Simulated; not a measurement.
**Formation energy and levels of the substitutional impurity Zr_La in LaOF (P4/nmm)**

Aim: at which Fermi levels does Zr_La in LaOF (P4/nmm) change its charge? The model is a cell of 24 host atoms with 1 La taken out and 1 Zr put in.

Program: an electronic-structure code. Level of theory: place-levels on r2SCAN runs: charge-transition levels and formation energies with image-charge correction and potential alignment at the atomic sites; PAW set soft_1. Results are calculated unless marked as measured.

### 1. Set-up

The cell holds 24 atoms: 7 La, 1 Zr, 8 O and 8 F. Its edges and angles: a = 8.196 Å, b = 8.196 Å, c = 8.196 Å, α = 120.3°, β = 120.3°, γ = 89.4°. It derives from LaOF (space group P4/nmm). Nearest the centre at fractional (0.358, 0.608, 0.250): Zr2 at 0.00 Å, O9 at 2.39 Å, O16 at 2.39 Å, O14 at 2.39 Å, O10 at 2.39 Å, F24 at 2.63 Å, F18 at 2.63 Å, F23 at 2.63 Å.

The host's dielectric constants go in as inputs: (3.78, 3.78, 3.33) for the electrons alone, (17.96, 17.96, 12.95) with the ions, computed on the host (DFPT, PBEsol, on the r2SCAN cell), and a cell off the functional's own equilibrium shifts the ionic part.

The cell's shortest repeat is 8.2 Å.

### 2. Charge states

Levels follow from differences of total energies between charge states, each relaxed by itself.

Random displacements of about 0.03 Å break the site symmetry at the start, so that the relaxation can reach a distorted minimum if there is one. Forces are taken at one point at (¼, ¼, ¼). The cell holds 1 electron fewer than the neutral one, with a uniform background that keeps it neutral on the whole.

The sampling was tested on the host first: at the k-points planned (1x1x1 shifted 0.25 0.25 0.25) its energy lies -0.024 eV an atom from the dense-mesh value, a large miss, so this sampling is coarse for the host.

One state's input; the others differ in charge, spin, start and seed, and in occupations where the table says so.

Contents of qp1.relax/input.yaml:

```yaml
crystal:
  lattice:
    - [-4.07678759, 4.07678759, 5.82578655]
    - [4.07678759, -4.07678759, 5.82578655]
    - [4.07678759, 4.07678759, -5.82578655]
  atoms:
    - { symbol: La, position: [0.3577858, 0.1077858, 0.75] }
    - { symbol: La, position: [0.3577858, 0.6077858, 0.25] }
    - { symbol: La, position: [0.8577858, 0.1077858, 0.25] }
    - { symbol: La, position: [0.8577858, 0.6077858, 0.75] }
    - { symbol: La, position: [0.3922142, 0.1422142, 0.25] }
    - { symbol: La, position: [0.3922142, 0.6422142, 0.75] }
    - { symbol: La, position: [0.8922142, 0.1422142, 0.75] }
    - { symbol: La, position: [0.8922142, 0.6422142, 0.25] }
    - { symbol: O, position: [0.25, 0.25, 0.0] }
    - { symbol: O, position: [0.25, 0.75, 0.5] }
    - { symbol: O, position: [0.75, 0.25, 0.5] }
    - { symbol: O, position: [0.75, 0.75, 0.0] }
    - { symbol: O, position: [0.0, 0.0, 0.5] }
    - { symbol: O, position: [0.0, 0.5, 0.0] }
    - { symbol: O, position: [0.5, 0.0, 0.0] }
    - { symbol: O, position: [0.5, 0.5, 0.5] }
    - { symbol: F, position: [0.25, 0.25, 0.5] }
    - { symbol: F, position: [0.25, 0.75, 0.0] }
    - { symbol: F, position: [0.75, 0.25, 0.0] }
    - { symbol: F, position: [0.75, 0.75, 0.5] }
    - { symbol: F, position: [0.0, 0.0, 0.0] }
    - { symbol: F, position: [0.0, 0.5, 0.5] }
    - { symbol: F, position: [0.5, 0.0, 0.5] }
    - { symbol: F, position: [0.5, 0.5, 0.0] }
  supercell: [1, 1, 1]
  defects: [{ substitution: { at: 1, symbol: Zr } }]
total_charge: 1
basis:
  ecutwfc: 500
  xc_grid: 2
hamiltonian:
  xc: r2scan
  pseudopotentials: { kind: paw, paw: { folder: soft_1 } }
kpoints:
  mp_grid: { grid: [1, 1, 1], shift: [0.25, 0.25, 0.25] }
scf:
  occupations: { method: fixed }
  max_iter: 80
output:
  forces: true
  charged_corrections:
    epsilon: [3.78, 3.78, 3.33]
    static_epsilon: [17.96, 17.96, 12.95]
relax:
  f_tol: 0.02
  max_steps: 80
  random_displacement: { amplitude: 0.03, seed: 2387 }
checkpoint:
  write: "../qp1.relax.run"
  compress: false
  write_wavefunctions: true
  write_every: 100000
```

Launch:

```bash
$ dft run input.yaml --threads 8 --pin off --max-ram 15073MiB --backend cpu --events-out ev --progress --plain --runs-dir out
```

Defect states can disperse in a cell of this size, so the energy is taken again at a 2×2×2 shifted mesh, on the relaxed structure.

The run of this state that the levels use, under r2SCAN:

Contents of qp1.point/input.yaml:

```yaml
crystal:
  checkpoint: "../qp1.relax.run"
  host: checkpoint
total_charge: 1
basis:
  ecutwfc: 500
  xc_grid: 2
hamiltonian:
  xc: r2scan
  pseudopotentials: { kind: paw, paw: { folder: soft_1 } }
kpoints:
  mp_grid: { grid: [2, 2, 2], shift: [0.5, 0.5, 0.5] }
scf:
  occupations: { method: fermi_dirac, width: 0.01 }
  max_iter: 80
output:
  forces: true
  eigenvalues: true
  charged_corrections:
    epsilon: [3.78, 3.78, 3.33]
    static_epsilon: [17.96, 17.96, 12.95]
    defect_position: [0.357786, 0.607786, 0.25]
  eigenstates: { localisation: true }
  populations: true
  band_densities: [{ bands: [v1, v1] }, { bands: [c1, c1] }]
  write_density: true
  write_potential: true
  volumetric_format: npy
checkpoint:
  read: "../qp1.relax.run"
  write: "../qp1.point.run"
  compress: false
  write_wavefunctions: false
  write_every: 100000
```

Relaxations under r2SCAN at one point at (¼, ¼, ¼); times on 8 threads of AMD EPYC 7B13 (Zen 3), shared host:

```csv
charge,moment (μB),occupations,outcome,steps,largest displacement against the far atoms (Å),time
0,1,fixed,converged,8,0.60,49 s
+1,0,fixed,converged,21,0.60,42 s
```

Single points under r2SCAN at a 2×2×2 shifted mesh; times on 8 threads of AMD EPYC 7B13 (Zen 3), shared host:

```csv
charge,moment (μB),occupations,outcome,time
0,1,fermi-dirac,converged,26 s
+1,0,fermi-dirac,converged,8.9 s
```

Distances (Å) from Zr2 to the nearest atoms after relaxation with r2SCAN:

```csv
charge,moment (μB),1.,2.,3.,4.,5.,6.
0,1,O 2.09,O 2.09,O 2.09,O 2.09,F 3.15,F 3.15
+1,0,O 2.04,O 2.04,O 2.18,O 2.18,F 2.24,F 2.24
```

### 3. place-levels, r2SCAN, a 2×2×2 shifted mesh

A charged cell interacts with its images and the background, and its potential has another zero than the host's. place-levels removes the first by a point-charge model, screened by the static dielectric constant since the ions have relaxed around the charge, and the second by comparing potentials at atoms far from the defect.

The host is a run of the defect-free crystal in the same cutoffs, grids and k-points, so that basis and sampling errors cancel in part in the differences. Its band edges come from a run of the primitive cell that searches the zone for them. Chemical potentials are energies per atom of La (dhcp) and Zr (hcp), run with the same functional and cutoff.

Contents of levels.point.yaml:

```yaml
host:
  run: host.point.run
  levels_from: { run: edges.point.run }
states: [q0_M1.point.run, qp1.point.run]
geometry_from:
  q0_M1.point.run: q0_M1.relax.run
  qp1.point.run: qp1.relax.run
  host.point.run: host.relax.run
chemical_potentials:
  La:
    energy: -6264.872275
    dataset: "<sha256 of the dataset>"
  Zr:
    energy: -4195.051571
    dataset: "<sha256 of the dataset>"
epsilon: [3.78, 3.78, 3.33]
static_epsilon: [17.96, 17.96, 12.95]
vertical:
  - { from: qp1.point.run, to: qp1.point_neutral.run }
```

Launch:

```bash
$ dft place-levels levels.point.yaml -- --threads 8 --pin off --max-ram 15073MiB
```

Numbers of over 12 decimals in the logs are rounded to 6 here.

Log:

```text
[... repeated set-up lines and file paths are left out, and long positions are rounded to six places ...]
(+1/0) 4.266 eV above the valence edge, 0.790 eV under the conduction edge
formation energy of charge +1: -1.675 eV with the Fermi level at the valence edge
formation energy of charge 0: +2.590 eV with the Fermi level at the valence edge
vertical +1 to 0: no energy, since no alignment is typed
  the change from vertical[0].from (qp1.point.run) to vertical[0].to (qp1.point_neutral.run): by its potential at epsilon [3.78, 3.78, 3.33] it stands at 0.243 0.501 0.250, with an rms radius of about 2.7 Å (1.6 1.5 1.5 Å across the planes of the cell's [...]
  edges by r2scan of host.levels_from (edges.point.run), its mesh sampled to repeats of 28.54 Å (the valence edge +0.041 eV and the conduction edge -0.059 eV from those of the host's own run), gap 5.056 eV; the host is sampled to repeats of 16.31 Å
  the defect's cells are sampled to repeats of 16.31 Å, like sampling
  charge +1: -59141.0518 eV with its correction of -0.241 eV, at epsilon [17.96, 17.96, 12.95], aligned at sites: -0.4177 eV, mean over 11 atomic sites at or beyond 4.08 Å from the host's site at [0.3576, 0.6076, 0.2500] by the defect at [0.3578, 0.6078, [...]
  charge 0: +0.000 eV for its dipole among its images, +0.000 omitted
  of states[1] (qp1.point.run): it parts from the run at its places by a charge that spreads by about 1.5 Å along one vector (1 Å or more is wide), by its potential at epsilon [3.78, 3.78, 3.33], taken for that of held ions (one typed too small widens it), [...]
  of states[0] (q0_M1.point.run): its alignment with the host at atomic sites is doubtful: the cell is too small to show whether the defect's potential has decayed: take a larger one; stability_check_not_made
  of vertical[0].from (qp1.point.run): its sublattices stand up to 0.1320 Å off the host's, which by the two runs' forces adds about -0.01 eV to its energy against the host's, and moves the band edges: relax the crystal first, and build the cells on it; [...]
  vertical[0].to (qp1.point_neutral.run): levels filled in part (TS 0.002 eV): its energy is of no whole electron's
  of vertical[0].to (qp1.point_neutral.run): its moments are held at its close (magnetization.spin_locking), by a field of 0.009 eV a Bohr magneton, and its energy and levels are of the state that this holds: a run that lets them go can end lower; [...]
```

It took 0.23 s on 8 threads of AMD EPYC 7B13 (Zen 3), shared host.

Under r2SCAN the gap is 5.06 eV, (+1/0) 4.27 eV.

Levels between the charges placed, in eV above the valence top:

```csv
,gap (eV),(+1/0)
r2SCAN,5.06,4.27
```

Corrections by state:

```csv
charge,moment (μB),image terms and alignment (eV),band filling (eV),ε used,"over the lowest of its charge, as the program ranks them, band filling apart (eV)"
+1,0.0,-0.241,-,"principal values (12.95, 17.96, 17.96)",0.000
0,1.0,0.000,-,-,0.000
```

The charged structures listed were also run neutral, and place-levels reads from each pair, by the potential or the spins, how wide the charge is by which they differ; that can be the carrier of either run.

```csv
charge,rms radius (Å),spread where it is widest against the cell (Å),wide from (Å),reading
+1,2.7,1.53,1.00,wide
```

The neutral runs of these pairs need not share the spin of the lowest neutral state, and very wide values only mean spread over the cell.

From the program's caveats on the states, each cut to its opening words:

- charge +1: it parts from the run at its places by a charge that spreads by about 1.5 Å along one vector (1 Å or more is wide), by its potential at epsilon [3.78, 3.78, [...]
- charge +1, 0 (1 μB): its alignment with the host at atomic sites is doubtful: the cell is too small to show whether the defect's potential has decayed: take a larger one
- charge +1: its sublattices stand up to 0.1320 Å off the host's, which by the two runs' forces adds about -0.01 eV to its energy against the host's, and moves the band [...]
- charge 0 (1 μB): flagged: stability check not made

Chemical potentials of the elements' reference phases, run alike. Formation energies (elemental references), with the Fermi level at the valence top and at the conduction bottom (gap 5.06 eV):

```csv
charge,at valence top (eV),at conduction bottom (eV),correction included (eV)
+1,-1.68,3.38,-0.24
0,2.59,2.59,0.00
```

(Fermi level (eV), lowest formation energy (eV)): (0.00, -1.68), (0.46, -1.22), (0.92, -0.76), (1.38, -0.30), (1.84, 0.16), (2.30, 0.62), (2.76, 1.08), (3.22, 1.54), (3.68, 2.00), (4.14, 2.46), (4.60, 2.59), (5.06, 2.59)

### 4. The same at the relaxations' own k-points

The relaxations' own energies give the levels at their sampling, for comparison.

Contents of levels.relax_mesh.yaml:

```yaml
host:
  run: host.relax.run
  levels_from: { run: edges.relax.run }
states: [q0_M1.relax.run, qp1.relax.run]
chemical_potentials:
  La:
    energy: -6264.872275
    dataset: "<sha256 of the dataset>"
  Zr:
    energy: -4195.051571
    dataset: "<sha256 of the dataset>"
```

Launch:

```bash
$ dft place-levels levels.relax_mesh.yaml -- --threads 8 --pin off --max-ram 15073MiB
```

Log:

```text
(+1/0) 4.383 eV above the valence edge, 0.672 eV under the conduction edge
formation energy of charge +1: -1.549 eV with the Fermi level at the valence edge
formation energy of charge 0: +2.834 eV with the Fermi level at the valence edge
  edges by r2scan of host.levels_from (edges.relax.run), its mesh sampled to repeats of 28.54 Å (the valence edge +0.088 eV and the conduction edge -0.151 eV from those of the host's own run), gap 5.056 eV; the host is sampled to repeats of 11.53 Å
[... the lines on each state left out ...]
```

Wall time 0.12 s (8 threads).

Levels between neighbouring charges, in eV above the valence top:

```csv
,gap (eV),(+1/0)
"one point at (¼, ¼, ¼)",5.06,4.38
a 2×2×2 shifted mesh,5.06,4.27
```

Going from one point at (¼, ¼, ¼) to a 2×2×2 shifted mesh moves the levels that carry no band-filling term by up to 0.12 eV and formation energies against the elements by up to 0.24 eV.

### 5. Placing the levels, r2SCAN, cutoff 300

The energy is taken again at a 2×2×2 shifted mesh, on the same structure.

Contents of qp1.s0/input.yaml:

```yaml
crystal:
  checkpoint: "../qp1.relax.run"
  host: checkpoint
total_charge: 1
basis:
  ecutwfc: 300
  xc_grid: 2
hamiltonian:
  xc: r2scan
  pseudopotentials: { kind: paw, paw: { folder: soft_1 } }
kpoints:
  mp_grid: { grid: [2, 2, 2], shift: [0.5, 0.5, 0.5] }
scf:
  occupations: { method: fermi_dirac, width: 0.01 }
  max_iter: 80
output:
  forces: true
  eigenvalues: true
  charged_corrections:
    epsilon: [3.78, 3.78, 3.33]
    static_epsilon: [17.96, 17.96, 12.95]
    defect_position: [0.357786, 0.607786, 0.25]
checkpoint:
  write: "../qp1.s0.run"
  compress: false
  write_wavefunctions: false
  write_every: 100000
```

Elapsed: 7.5 s, on 8 threads; peak memory 1.1 GiB; 53 s of CPU time.

Contents of levels.s0.yaml:

```yaml
host:
  run: host.s0.run
  levels_from: { run: edges.s0.run }
states: [q0_M1.s0.run, qp1.s0.run]
geometry_from:
  q0_M1.s0.run: q0_M1.relax.run
  qp1.s0.run: qp1.relax.run
  host.s0.run: host.relax.run
```

Launch:

```bash
$ dft place-levels levels.s0.yaml -- --threads 8 --pin off --max-ram 15073MiB
```

Log:

```text
(+1/0) 4.260 eV above the valence edge, 0.777 eV under the conduction edge
  edges by r2scan of host.levels_from (edges.s0.run), its mesh sampled to repeats of 28.54 Å (the valence edge +0.042 eV and the conduction edge -0.063 eV from those of the host's own run), gap 5.038 eV; the host is sampled to repeats of 16.31 Å
[... the lines on each state left out ...]
```

It took 0.18 s on 8 threads.

Under r2SCAN the gap is 5.04 eV, (+1/0) 4.26 eV.

### 6. Levels against the band edges, r2SCAN, cutoff 380

qp1.s1/input.yaml, as its differences from qp1.s0/input.yaml of step 5:

```diff
@@ -5,3 +5,3 @@
 basis:
-  ecutwfc: 300
+  ecutwfc: 380
   xc_grid: 2
@@ -23,3 +23,3 @@
 checkpoint:
-  write: "../qp1.s0.run"
+  write: "../qp1.s1.run"
   compress: false
```

The job ended after 9.5 s (8 threads; peak memory 1.3 GiB; 69 s of CPU time).

Contents of levels.s1.yaml:

```yaml
host:
  run: host.s1.run
  levels_from: { run: edges.s1.run }
states: [q0_M1.s1.run, qp1.s1.run]
geometry_from:
  q0_M1.s1.run: q0_M1.relax.run
  qp1.s1.run: qp1.relax.run
  host.s1.run: host.relax.run
```

Launch:

```bash
$ dft place-levels levels.s1.yaml -- --threads 8 --pin off --max-ram 15073MiB
```

Log:

```text
(+1/0) 4.267 eV above the valence edge, 0.789 eV under the conduction edge
[...]
[... the lines on each state left out ...]
```

The job ended after 0.15 s (8 threads).

Under r2SCAN the gap is 5.06 eV, (+1/0) 4.27 eV; the stage before (r2SCAN) gave a gap of 5.04 eV and levels within 0.01 eV of these.

(Part 1 of 2 ends here.)

[Logs are printed without paths, hosts, clocks, repeated set-up lines and the standing remarks that a program may print on its own settings, such as how far it seeks lower states.]

[Hosts, paths, dates, database ids (printed as entryN), source tags and the programs' standing remarks are cut or masked in the printed files.]

[Where a table of states has a column of steps, it counts the stored structures, which are thinned; the runs took as many ionic steps or more.]

[A defect's name tells the site on which it was built; relaxed atoms can leave that site.]

[For some hosts the program warned that the k-mesh of the response run may be too coarse for force constants and the static dielectric constant; such warnings are not shown here.]
